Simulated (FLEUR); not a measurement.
# Magnetic state of SmP from several starts, part 2 of 2

A self-consistent run ends on one state, which hangs on the start. Several orders of SmP are started in FLEUR and their energies compared.

FLEUR MaX-R8.1; PBE with U = 6 eV on Sm f; all-electron FLAPW, Dirac cores, scalar-relativistic bands.

So far, largest spin moment in the muffin-tin sphere (μB): step 2 (order 1, typed as ferro +) 5.32.

### Step 3. Start 2: antiferro q=(0,0,1/2) +-

An opposed order shows whether neighbours prefer unlike signs.

The cell is doubled to 4 atoms to hold this order. The mesh is halved along the doubled vector, so that both cells sample the same points. The k list default-1 (kpts.xml, not shown) is a Γ-centred 8×8×4 mesh.

File inp.xml:

```
<?xml version="1.0" encoding="UTF-8" standalone="no"?>
<fleurInput fleurInputVersion="0.39">
   <comment>
      SmP
   </comment>
   <calculationSetup>
      <cutoffs Kmax="3.6" Gmax="10.8" GmaxXC="10.8" numbands="0"/>
      <scfLoop itmax="130" minDistance="0.0001" maxIterBroyd="15" imix="Anderson" alpha="0.05" precondParam="0.0" spinf="2.0" sdNocoIR="T"/>
      <coreElectrons ctail="T" frcor="F" kcrel="0" coretail_lmax="0"/>
      <xcFunctional name="pbe" relativisticCorrections="F"/>
      <magnetism jspins="2"/>
      <soc l_soc="F" theta="0.0" phi="0.0" spav="F"/>
      <expertModes spex="0" secvar="F"/>
      <geometryOptimization l_f="F" forcealpha="1.0" forcemix="BFGS" epsdisp="0.00001" epsforce="0.00001"/>
      <ldaU l_linMix="F" mixParam="0.05" spinf="1.0"/>
   </calculationSetup>
   <cell>
      <bzIntegration valenceElectrons="42.0" mode="hist" fermiSmearingEnergy="0.00110248">
         <kPointListSelection listName="default-1"/>
         <xi:include xmlns:xi="http://www.w3.org/2001/XInclude" href="kpts.xml"> </xi:include>
      </bzIntegration>
      <xi:include xmlns:xi="http://www.w3.org/2001/XInclude" href="sym.xml"> </xi:include>
      <bulkLattice scale="1.0">
         <bravaisMatrix>
            <row-1>    0.0000000000000000     5.4424112388479990     5.4424112388479990</row-1>
            <row-2>    5.4424112388479990     0.0000000000000000     5.4424112388479990</row-2>
            <row-3>   10.8848224776959981    10.8848224776959981     0.0000000000000000</row-3>
         </bravaisMatrix>
      </bulkLattice>
   </cell>
   <atomSpecies>
      <species name="Samarium (5.001" element="Sm" atomicNumber="62">
         <mtSphere radius="2.8" gridPoints="925" logIncrement="0.014"/>
         <atomicCutoffs lmax="10" lnonsphr="8"/>
         <electronConfig flipSpins="F">
            <coreConfig>(1s1/2) (2s1/2) (2p1/2) (2p3/2) (3s1/2) (3p1/2) (3p3/2) (4s1/2) (3d3/2) (3d5/2) (4p1/2) (4p3/2) (4d3/2) (4d5/2)</coreConfig>
            <valenceConfig>(5s1/2) (5p1/2) (5p3/2) (6s1/2) (4f5/2) (4f7/2)</valenceConfig>
            <stateOccupation state="(4f5/2)" spinUp="2.0719285714286" spinDown="0.4995"/>
            <stateOccupation state="(4f7/2)" spinUp="3.4285714285714" spinDown="0.0"/>
         </electronConfig>
         <energyParameters s="6" p="6" d="5" f="4"/>
         <ldaU l="3" U="6.0" J="0.0" l_amf="F"/>
         <lo type="SCLO" l="0" n="5" eDeriv="0"/>
         <lo type="SCLO" l="1" n="5" eDeriv="0"/>
      </species>
      <species name="Samarium (-5.001" element="Sm" atomicNumber="62">
         <mtSphere radius="2.8" gridPoints="925" logIncrement="0.014"/>
         <atomicCutoffs lmax="10" lnonsphr="8"/>
         <electronConfig flipSpins="F">
            <coreConfig>(1s1/2) (2s1/2) (2p1/2) (2p3/2) (3s1/2) (3p1/2) (3p3/2) (4s1/2) (3d3/2) (3d5/2) (4p1/2) (4p3/2) (4d3/2) (4d5/2)</coreConfig>
            <valenceConfig>(5s1/2) (5p1/2) (5p3/2) (6s1/2) (4f5/2) (4f7/2)</valenceConfig>
            <stateOccupation state="(4f5/2)" spinUp="0.4995" spinDown="2.0719285714286"/>
            <stateOccupation state="(4f7/2)" spinUp="0.0" spinDown="3.4285714285714"/>
         </electronConfig>
         <energyParameters s="6" p="6" d="5" f="4"/>
         <ldaU l="3" U="6.0" J="0.0" l_amf="F"/>
         <lo type="SCLO" l="0" n="5" eDeriv="0"/>
         <lo type="SCLO" l="1" n="5" eDeriv="0"/>
      </species>
      <species name="Phosphorous (P)" element="P" atomicNumber="15">
         <mtSphere radius="2.09" gridPoints="691" logIncrement="0.017"/>
         <atomicCutoffs lmax="8" lnonsphr="6"/>
         <electronConfig flipSpins="F">
            <coreConfig>(1s1/2) (2s1/2) (2p1/2) (2p3/2)</coreConfig>
            <valenceConfig>(3s1/2) (3p1/2) (3p3/2)</valenceConfig>
            <stateOccupation state="(3p1/2)" spinUp="0.500000" spinDown="0.500000"/>
            <stateOccupation state="(3p3/2)" spinUp="1.000000" spinDown="1.000000"/>
         </electronConfig>
         <energyParameters s="3" p="3" d="3" f="4"/>
      </species>
   </atomSpecies>
   <atomGroups>
      <atomGroup species="Samarium (5.001">
         <relPos label="                   1">.0000000000 .0000000000 .0000000000</relPos>
         <force calculate="T" relaxXYZ="TTT"/>
      </atomGroup>
      <atomGroup species="Samarium (-5.001">
         <relPos label="                   2">.0000000000 .0000000000 1.000/2.000</relPos>
         <force calculate="T" relaxXYZ="TTT"/>
      </atomGroup>
      <atomGroup species="Phosphorous (P)">
         <relPos label="                   3">1.000/2.000 1.000/2.000 1.000/4.000</relPos>
         <relPos label="                   4">1.000/2.000 1.000/2.000 -1.000/4.000</relPos>
         <force calculate="T" relaxXYZ="TTT"/>
      </atomGroup>
   </atomGroups>
   <output dos="F" band="F" slice="F">
      <bandDOS minEnergy="-.5*Htr" maxEnergy="0.5*Htr" sigma="0.015" storeEVData="T"/>
      <plotting iplot="0" polar="F">
         <plot TwoD="T" vec1="  1.0  0.0  0.0" vec2="  0.0  1.0  0.0" vec3="  0.0  0.0  1.0" zero="  0.0  0.0  0.0" file="plot"/>
      </plotting>
      <moessbauerParams electricFieldGradient="F" isomerShift="F" coreHyperfine="F" valenceHyperfine="F"/>
   </output>
</fleurInput>
```

File crystal.txt:

```
SmP
&input film=F cartesian=F /
0.00000000000  2.88000000000  2.88000000000
2.88000000000  0.00000000000  2.88000000000
5.76000000000  5.76000000000  0.00000000000
1.8897261246
1.0 1.0 1.0

4
62 0.00000000000  0.00000000000  0.00000000000 : 5.001
62 0.00000000000  0.00000000000  0.50000000000 : -5.001
15 0.50000000000  0.50000000000  0.25000000000
15 0.50000000000  0.50000000000  0.75000000000

&kpt div1=8 div2=8 div3=4 gamma=T /
```

Launch:

```sh
OMP_NUM_THREADS=1 inpgen -f crystal.txt > inpgen.log  # inp.xml is then edited as shown
OMP_NUM_THREADS=1 mpirun -n 4 fleur_MPI > fleur.log
```

The program printed:

```text
[banner, memory and clock lines left out]
Welcome to FLEUR        (www.flapw.de)
      MaX-Release 8.1          (www.max-centre.eu)

 ========== k-point set info ==========
 Selected k-point list: default-1
 k-point list type: mesh
 0 x 0 x 0
 Number of k points: 80

 ------------Calculation Setup---------------------------
 Number of PE/node        :            4
 Number of OMP-threads    :            1
 k-points in parallel     :            4
 pe's per k-point         :            1
 No of k-point loops      :           20
 Eigenvalue solver        :       lapack
 Number of basis functions:          549
 Approximate size of matrices (H+S) per k-point:         0.004 GB
 Iteration:     1   Distance:      37.82053411 me/bohr^3
 Iteration:     2   Distance:      33.92105171 me/bohr^3
 Iteration:     3   Distance:      27.27842738 me/bohr^3
 Iteration:     4   Distance:      49.53111069 me/bohr^3
 Iteration:     5   Distance:      30.82624860 me/bohr^3
 Iteration:     6   Distance:      11.97419621 me/bohr^3
 Iteration:     7   Distance:       8.04784491 me/bohr^3
 Iteration:     8   Distance:       7.66426953 me/bohr^3
 Iteration:     9   Distance:       4.91100506 me/bohr^3
 Iteration:    10   Distance:       4.88488450 me/bohr^3
[... 20 iterations left out ...]
 Iteration:    31   Distance:       0.00086882 me/bohr^3
 Iteration:    32   Distance:       0.00039285 me/bohr^3
 Iteration:    33   Distance:       0.00036074 me/bohr^3
 Iteration:    34   Distance:       0.00047312 me/bohr^3
 Iteration:    35   Distance:       0.00071820 me/bohr^3
 Iteration:    36   Distance:       0.00046649 me/bohr^3
 Iteration:    37   Distance:       0.00081075 me/bohr^3
 Iteration:    38   Distance:       0.00011363 me/bohr^3
 Iteration:    39   Distance:       0.00010418 me/bohr^3
 Iteration:    40   Distance:       0.00009034 me/bohr^3

 ********************************************************************
 Run finished successfully
 Stop message:
   all done
 ********************************************************************

--- out.xml (last complete iteration) ---
<iteration numberForCurrentRun="   40" overallNumber="   40">
         [... left out ...]
         <bandgap value="0.0243268600" units="eV"/>
         <sumValenceSingleParticleEnergies value="-6.1670425855" units="Htr"/>
         <FermiEnergy value="0.2884056180" units="Htr"/>
         <valenceDensity>
            <mtCharges spin="1">
               <mtCharge atomType="1" total="9.5350879" s="1.0651901" p="2.9771921" d="0.4459711" f="5.0425283"/>
               <mtCharge atomType="2" total="4.4209735" s="1.0562316" p="2.9545478" d="0.3654656" f="0.0405073"/>
               <mtCharge atomType="3" total="1.5376532" s="0.5934547" p="0.9328088" d="0.0101963" f="0.0009682"/>
            </mtCharges>
            <mtCharges spin="2">
               <mtCharge atomType="1" total="4.4209736" s="1.0562316" p="2.9545479" d="0.3654657" f="0.0405073"/>
               <mtCharge atomType="2" total="9.5350876" s="1.0651901" p="2.9771921" d="0.4459711" f="5.0425281"/>
               <mtCharge atomType="3" total="1.5376532" s="0.5934547" p="0.9328089" d="0.0101963" f="0.0009682"/>
            </mtCharges>
            <spinDependentCharge spin="1" total="21.0000000" interstitial="3.9686322" mtSpheres="17.0313678"/>
            <spinDependentCharge spin="2" total="21.0000000" interstitial="3.9686323" mtSpheres="17.0313677"/>
            <totalCharge value="42.0000000000"/>
         </valenceDensity>
         [... left out ...]
         <magneticMomentsInMTSpheres units="muBohr">
            <globalMagMoment atomType="1" vec="0.00000   0.00000   5.11412"/>
            <localMagMoment atomType="1" vec="0.00000   0.00000   5.11412"/>
            <globalMagMoment atomType="2" vec="0.00000   0.00000  -5.11412"/>
            <localMagMoment atomType="2" vec="0.00000   0.00000  -5.11412"/>
            <globalMagMoment atomType="3" vec="0.00000   0.00000   0.00000"/>
            <localMagMoment atomType="3" vec="0.00000   0.00000   0.00000"/>
         </magneticMomentsInMTSpheres>
         [... left out ...]
         <totalEnergy value="   -21553.8627034950" units="Htr">
            <sumOfEigenvalues value="   -13237.8462672712">
               <coreElectrons value="-13231.6792246856"/>
               <valenceElectrons value="-6.1670425855"/>
            </sumOfEigenvalues>
            <densityCoulombPotentialIntegral value="-35876.0434937207"/>
            <densityEffectivePotentialIntegral value="-36554.3182706220"/>
            <chargeDenXCDenIntegral value="-519.5663027161"/>
            <FockExchangeEnergyValence value="0.0000000000"/>
            <FockExchangeEnergyCore value="0.0000000000"/>
         [... left out ...]
            <dftUCorrection value="-1.0881297526"/>
            <tkbTimesEntropy value="0.0000493183"/>
            <freeEnergy value="-21553.8627528133"/>
            <extrapolationTo0K value="-21553.8627281542"/>
         </totalEnergy>
         [... left out ...]
         <ldaUDensityMatrixConvergence>
            <distance spin="1" distance="0.000011"/>
            <distance spin="2" distance="0.000010"/>
         </ldaUDensityMatrixConvergence>
         <densityConvergence units="me/bohr^3">
            <chargeDensity spin="1" distance="0.0000668252"/>
            <chargeDensity spin="2" distance="0.0000586028"/>
            <overallChargeDensity distance="0.0000903417"/>
            <spinDensity distance="0.0000873965"/>
         </densityConvergence>
      </iteration>
```

Wall time 3.9 min (4 MPI ranks of Arm Neoverse V1, shared host); peak memory 0.49 GiB.

Spin moment in the muffin-tin sphere by atom:

```tsv
atom	spin moment in the muffin-tin sphere (μB)
Sm1	5.11
Sm2	-5.11
P3	0.00
P4	0.00
```

This step gave:

* free energy: -586510.4845 eV
* program's band gap on this mesh (in a metal only a level spacing): 0.02433 eV
* magnetization: 0 μB
* final state: antiferromagnetic

It lies 1774 meV a seeded atom under the first start (under a U so large a difference can come mostly from another filling of the orbitals), and its largest moment is 5.11 μB against 5.32 μB.

### Step 4. Run 3 (antiferro q=(0,1/2,1/2) +-)

Reversing part of the moments tests the sign of the couplings between them.

The cell is doubled to 4 atoms to hold this order. The mesh is halved along the doubled vector, so that both cells sample the same points. The k list default-1 (kpts.xml, not shown) is a Γ-centred 8×4×8 mesh.

inp.xml, as its differences from that of step 3:

```diff
@@ -25,4 +25,4 @@
             <row-1>    0.0000000000000000     5.4424112388479990     5.4424112388479990</row-1>
-            <row-2>    5.4424112388479990     0.0000000000000000     5.4424112388479990</row-2>
-            <row-3>   10.8848224776959981    10.8848224776959981     0.0000000000000000</row-3>
+            <row-2>   10.8848224776959981     0.0000000000000000    10.8848224776959981</row-2>
+            <row-3>   10.8848224776959981     5.4424112388479990     5.4424112388479990</row-3>
          </bravaisMatrix>
@@ -77,3 +77,3 @@
       <atomGroup species="Samarium (-5.001">
-         <relPos label="                   2">.0000000000 .0000000000 1.000/2.000</relPos>
+         <relPos label="                   2">.0000000000 1.000/2.000 .0000000000</relPos>
          <force calculate="T" relaxXYZ="TTT"/>
@@ -81,4 +81,7 @@
       <atomGroup species="Phosphorous (P)">
-         <relPos label="                   3">1.000/2.000 1.000/2.000 1.000/4.000</relPos>
-         <relPos label="                   4">1.000/2.000 1.000/2.000 -1.000/4.000</relPos>
+         <relPos label="                   3">1.000/2.000 .0000000000 1.000/2.000</relPos>
+         <force calculate="T" relaxXYZ="TTT"/>
+      </atomGroup>
+      <atomGroup species="Phosphorous (P)">
+         <relPos label="                   4">1.000/2.000 1.000/2.000 1.000/2.000</relPos>
          <force calculate="T" relaxXYZ="TTT"/>
```

File crystal.txt:

```
SmP
&input film=F cartesian=F /
0.00000000000  2.88000000000  2.88000000000
5.76000000000  0.00000000000  5.76000000000
5.76000000000  2.88000000000  2.88000000000
1.8897261246
1.0 1.0 1.0

4
62 0.00000000000  0.00000000000  0.00000000000 : 5.001
62 0.00000000000  0.50000000000  0.00000000000 : -5.001
15 0.50000000000  0.00000000000  0.50000000000
15 0.50000000000  0.50000000000  0.50000000000

&kpt div1=8 div2=4 div3=8 gamma=T /
```

The program printed:

```text
[banner, memory and clock lines left out]
Welcome to FLEUR        (www.flapw.de)
      MaX-Release 8.1          (www.max-centre.eu)

 ========== k-point set info ==========
 Selected k-point list: default-1
 k-point list type: mesh
 0 x 0 x 0
 Number of k points: 80

 [... set-up left out ...]
 Iteration:     1   Distance:      37.89703501 me/bohr^3
 Iteration:     2   Distance:      33.93655884 me/bohr^3
 Iteration:     3   Distance:      27.33369413 me/bohr^3
 Iteration:     4   Distance:      51.90515585 me/bohr^3
 Iteration:     5   Distance:      36.04829075 me/bohr^3
[...]
[... left out ...]
            <freeEnergy value="-21553.8624680981"/>
            <extrapolationTo0K value="-21553.8624426042"/>
         </totalEnergy>
         [... left out ...]
         <ldaUDensityMatrixConvergence>
            <distance spin="1" distance="0.000003"/>
            <distance spin="2" distance="0.000003"/>
         </ldaUDensityMatrixConvergence>
         <densityConvergence units="me/bohr^3">
            <chargeDensity spin="1" distance="0.0000201857"/>
            <chargeDensity spin="2" distance="0.0000241208"/>
            <overallChargeDensity distance="0.0000339578"/>
            <spinDensity distance="0.0000287301"/>
         </densityConvergence>
      </iteration>
```

Run time: 8.1 min. Hardware: 4 MPI ranks; peak memory 0.51 GiB.

Spin moment in the muffin-tin sphere by atom:

```tsv
atom	spin moment in the muffin-tin sphere (μB)
Sm1	5.09
Sm2	-5.09
P3	0.03
P4	-0.03
```

This step gave:

```
free energy                                                       : -586510.4767 eV
program's band gap on this mesh (in a metal only a level spacing) : 0.02596 eV
magnetization                                                     : 0 μB
final state                                                       : antiferromagnetic
```

It lies 1770 meV a seeded atom under the first start (under a U so large a difference can come mostly from another filling of the orbitals), and its largest moment is 5.09 μB against 5.32 μB.

### Step 5. Ranking

Free energies are divided by the number of seeded atoms, so that cells of unlike size compare. Wavevectors q in the names are fractions of the primitive cell's reciprocal vectors.

Orders:

```tsv
start	final state	typed order kept	energy over the lowest (meV a seeded atom)	largest sphere moment (μB)	net moment (μB a primitive cell)	mesh matched	CPU time (s)
ferro +	ferromagnetic, with opposed induced moments	yes	1774	5.321	5.195	yes	112.5
antiferro q=(0,0,1/2) +-	antiferromagnetic	yes	0	5.114	0	yes	941.9
antiferro q=(0,1/2,1/2) +-	antiferromagnetic	yes	3.874	5.093	0	yes	1939
```

Eigenvalues of the occupation matrices of the first corrected atom:

```tsv
start	majority spin	minority spin
ferro +	0.99 0.99 0.99 0.99 0.45 0.45 0.45	0.01 0.01 0.01 0.00 0.00 0.00 0.00
antiferro q=(0,0,1/2) +-	1.00 0.99 0.99 0.99 0.99 0.04 0.04	0.01 0.01 0.01 0.00 0.00 0.00 0.00
antiferro q=(0,1/2,1/2) +-	0.99 0.99 0.99 0.99 0.99 0.04 0.03	0.01 0.01 0.01 0.00 0.00 0.00 0.00
```

### Step 6. What came out

| Item | Value |
| --- | --- |
| moments, largest by run | 5.32, 5.11, 5.09 μB |
| spread of the energies | 1774 meV a seeded atom |

**Reading.** No order can be named lowest. Under a U these runs seem to end in unlike orbital states: the occupations of the corrected shell differ between them, or their energies lie too far apart for exchange. The differences are then no exchange energies. Open f shells have many stationary orbital fillings, so the state need not be the lowest, and spin-only moments miss the orbital part.

[Logs and program files are shortened in this print: banners, set-up blocks, solver, clock and traceback lines can be left out without a mark of their own.]

[Logs are printed without paths, hosts, clocks, repeated set-up lines and the standing remarks that a program may print on its own settings, such as how far it seeks lower states.]

[Hosts, paths, dates, database ids (printed as entryN), source tags and the programs' standing remarks are cut or masked in the printed files.]

[Where a cell is said to come from a database of computed structures, the database is the Materials Project.]
